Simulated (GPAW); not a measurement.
An input for GPAW 26.7.0 (Cl (Cmce)):

```python
import json
import numpy as np
from gpaw.mpi import world
from gpaw.response.g0w0 import G0W0

gw = G0W0('full.gpw',
    filename='gw',
    kpts=[0, 12],
    bands=(12, 16),
    ecut=40,
    nbands=66,
    integrate_gamma='WS',
    ppa=True)
gw.calculate()
res = {mode: {k: v for k, v in r.items() if k != 'sigma_eskwn'}
       for mode, r in gw.all_results.items()}

if world.rank == 0:
    with open('result.json', 'w') as f:
        json.dump(res, f, default=lambda x: x.tolist())
```

```sh
mpirun -n 4 gpaw python run.py
```

The stored states that it reads are on a 4×4×2 mesh. Symmetry: Cmce, No. 64, orthorhombic system. Conventional cell: a = 6.290 Å, b = 4.500 Å, c = 8.210 Å, α = 90.00°, β = 90.00°, γ = 90.00°. Cl has 1 Cl at 2.02 Å nearest.

How long will it take on 4 MPI ranks of Intel Xeon Platinum 8488C (Sapphire Rapids), shared host, and how much memory?

It took 15 s; on shared hardware allow 7.6 s to 30 s. Peak host memory was 0.92 GiB.

The screening grows as filled bands × empty bands × pairs of k points, times the square of the screening basis for the matrix.

[Paths, hosts, dates, memory and timing lines, banners, echoed tables and standing remarks are left out of the program output.]

[Logs are printed without paths, hosts, clocks, repeated set-up lines and the standing remarks that a program may print on its own settings, such as how far it seeks lower states.]

[Runs of the session that timed out or met a known fault of the program may be left out.]

[Hosts, paths, dates, database ids (printed as entryN), source tags and the programs' standing remarks are cut or masked in the printed files.]
